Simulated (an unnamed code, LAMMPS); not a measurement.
## Amorphous carbon (123 atoms): a reference run and its variants

Density of this cell: 1.77 g/cm³. The cell holds 123 atoms: 123 C. Its edges and angles: a = 11.143 Å, b = 11.143 Å, c = 11.143 Å, α = 90.0°, β = 90.0°, γ = 90.0°. 123 atoms (123 C) placed at random at 1.77 g/cm³, melted at 6000 K for 10 ps at fixed volume with the LCBOP (Los and Fasolino, Phys. Rev. B 68, 024107 (2003)). Quenched from 6000 K to 500 K at 120 K/ps and fixed volume, held 5 ps, then minimised at fixed cell.

Geometry: as built.

Reference run: Kohn-Sham DFT, PBE, PAW (set soft_2), plane waves (unnamed code), cutoff 420 eV, Γ point, fermi-dirac smearing of 0.025 eV.

| Property | Result |
| --- | --- |
| r.m.s. force component | 1.235 eV/Å |
| pressure | -9.128 GPa |
| spacing of highest filled and lowest empty level | 0.0558 eV |
| SCF cycles | 13 |
| time | 23 s on 4 threads of Arm Neoverse V2, shared host |

Variants, in no order:
A. cutoff 300 eV
B. support functions low
C. own harder PAW set (820 eV)
D. functional BLYP

**Question.** Rank the variants by how far their forces lie from the reference's, least first.

B, C, A, D.

```
                       variant  Δ force, r.m.s. (meV/Å)  share of r.m.s. force (%)
      B. support functions low                    0.986                     0.0798
C. own harder PAW set (820 eV)                     2.17                      0.176
              A. cutoff 300 eV                     43.2                       3.50
            D. functional BLYP                     69.5                       5.63
```

[Logs are printed without paths, hosts, clocks, repeated set-up lines and the standing remarks that a program may print on its own settings, such as how far it seeks lower states.]

[Hosts, paths, dates, database ids (printed as entryN), source tags and the programs' standing remarks are cut or masked in the printed files.]
